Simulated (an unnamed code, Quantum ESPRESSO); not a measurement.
# Calcium: heat capacity C_V against temperature, fitted and tested on a withheld row

System: Calcium, 1 Ca in the cell, space group Fm-3m. Cell as run: a = 3.879, b = 3.879, c = 3.879 Å, angles 60.0, 60.0, 60.0°, 1 atoms.

Method: DFT PBE, scalar-relativistic, plane waves, PseudoDojo norm-conserving pseudopotentials (Quantum ESPRESSO 7.5). Settings shared by all rows: cutoff 56 Ry, 12×12×12 k-mesh, Marzari-Vanderbilt occupations, smearing width 0.02 Ry, 4×4×4 q-mesh, acoustic sum rule “crystal”, DOS mesh 14×14×14. λ is 0.11 by Gaussian broadening on the dense mesh and 0.15 by the unnamed code's sums without a broadening; neither is converged in the meshes. These are harmonic frequencies at zero temperature: anharmonic shifts and linewidths and thermal expansion are left out. The relaxation ran at 56 Ry, under the 68 Ry recommended for these files; the stress of so short a basis can leave the cell about one per cent too small. The cutoff lies under the value recommended for these files.

Harmonic thermodynamic functions per atom, summed over the density of states scaled to three modes an atom; melting is ignored.

Computed values, one withheld:

```csv
temperature (K),heat capacity C_V (J/mol-atom/K)
0,0.00
50,11.27
100,19.83
200,23.50
300,?
400,24.57
500,24.70
600,24.78
700,24.82
800,24.85
900,24.87
1000,24.88
```

**Question.** Fit the rows given and predict the heat capacity C_V at temperature = 300 K.

**Law.** At high temperature the harmonic heat capacity approaches 3R as C_V = 3R (1 − Θ²/20T² + b/T⁴), a parabola in 1/T², with Θ the second-moment Debye temperature. Only rows above 0.85 × 3R are used. In symbols, C_V = c0 + c1 w + c2 w², w = 10⁴/T², with heat capacity C_V in J/mol-atom/K.

**Fit.** Least squares on 8 rows gives c0 = 24.9433, c1 = -6.0461 and c2 = 1.0923.

```csv
temperature (K),w,computed,fit,computed − fit
200,0.25,23.50,23.500,0.000
400,0.0625,24.57,24.570,0.000
500,0.04,24.70,24.703,-0.003
600,0.027778,24.78,24.776,0.004
700,0.020408,24.82,24.820,0.000
800,0.015625,24.85,24.849,0.001
900,0.012346,24.87,24.869,0.001
1000,0.01,24.88,24.883,-0.003
```

The intercept, 24.94, stands against 3R = 24.94 J/(mol K). From the linear term, Θ = √(−20 × 10⁴ c1 / c0) = 220 K.

**Prediction.** At temperature = 300 K, w = 0.11111, so the law predicts 24.285 J/mol-atom/K. The computed value is 24.28 J/mol-atom/K, within one unit of its last digit of the prediction. The row lies between fitted rows, so this is an interpolation. The miss is of the size of the rounding of the printed values.

Wall times in the study that this comes from, which may hold more runs than are used here (PBE, Ca, 1 atom, k-mesh 12×12×12, cutoff 56 Ry, q-mesh 4×4×4), on shared hosts:

| program | run | hardware | wall time |
| --- | --- | --- | --- |
| Quantum ESPRESSO's ph.x | phonons by linear response | 4 MPI ranks of Arm Neoverse V1 | 32 min |
| Quantum ESPRESSO's matdyn.x | phonon density of states, Eliashberg function | 1 thread of Arm Neoverse V1 | 10 s |

Each time is that of one step. Some steps read the files of earlier runs, which need not all be listed here.

[Host names and launcher messages were left out of these logs when they were recorded.]

[Logs are printed without paths, hosts, clocks, repeated set-up lines and the standing remarks that a program may print on its own settings, such as how far it seeks lower states.]

[Hosts, paths, dates, database ids (printed as entryN), source tags and the programs' standing remarks are cut or masked in the printed files.]
